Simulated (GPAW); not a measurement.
# Calculated records

## Ca2RuO4 (Cmce): the O K absorption edge

It takes space group Cmce (No. 64, orthorhombic). Conventional cell: a = 12.610 Å, b = 5.335 Å, c = 5.338 Å, α = 90.00°, β = 90.00°, γ = 90.00°. Nearest to Ru lie 6 O at 1.96 to 2.09 Å. Nearest to Ca lie 7 O at 2.28 to 2.67 Å. Nearest to O lie 2 Ru at 1.96 Å and 2 Ca at 2.37 Å. O has 1 Ru at 2.09 Å and 5 Ca at 2.28 to 2.67 Å nearest. Farther neighbours and most contacts between anions are not listed.

* method: X-ray absorption from dipole matrix elements to empty bands, plane-wave PAW LDA (and 1 further level or step)
* program: GPAW 26.7.0
* settings of one run: absorber element O, edge K, core hole XCH, cutoff 500 eV, 4×3×4 k-mesh, smearing width 0.1 eV, charge keyword -1 e, hole distance 5.335 Å, k mesh spectrum 4×4×4, empty bands 120, core width tabulated 0.1559 eV
* cost: 5 runs, 5.9 min in all on 4 MPI ranks of Intel Xeon Platinum 8488C (Sapphire Rapids), shared host (the runs of this entry)
* notes: 1 further run of this session is left out of this account as redundant. The unit cell’s mesh shows no gap over 0.35 eV. That is right for a metallic compound; for a small-gap or correlated insulator it would be the fault of the functional or of the assumed magnetic order, and the hole would be screened too well. The holes are only 5.3 Å apart, so the shape is probably not converged with cell size; no larger cell was run here. The mesh is coarse (0.32 Å⁻¹ between points), so small maxima may be mesh ripples. The structure is a computed Materials Project entry and may be a hypothetical form.
* absorber and edge: O K, atom 7 of the ground-state input (counted from 1)
* surroundings: 2 Ru at 1.96 Å and 2 Ca at 2.37 Å (4-fold, site symmetry m)
* highest intensity below 16 eV: 12.2 eV above the zero, height 1.96
* photon energy of the zero, with the added terms: 524.8 eV (raw 533.7 eV; LDA puts this hole about 4 eV below PBE, itself good to a few eV)

The O K edge of atom 7, with 2 Ru at 1.96 Å and 2 Ca at 2.37 Å (4-fold, site symmetry m), has its highest intensity of the first 16 eV at 12.2 eV above the zero, near 537 eV in photon energy (LDA puts this hole about 4 eV below PBE, itself good to a few eV), 2.0 times the mean level of the first 20 eV (Gaussian full width 0.9 eV up to 4 eV, rising linearly to 3.5 eV at 25 eV). The O K spectra of the 2 sites differ in shape by up to 47 % r.m.s. after the best shift, and their zeros spread over 0.30 eV.

[Hosts, paths, dates, database ids (printed as entryN), source tags and the programs' standing remarks are cut or masked in the printed files.]

[Lists of maxima count a maximum above −3 eV only where it reaches 4 % of the highest in the window and stands out from its surroundings by 2 % of it (1.5 % where it reaches 55 %); shoulders and weaker maxima are passed over, and of the rest the first, up to two pre-edge ones and the few strongest are named.]
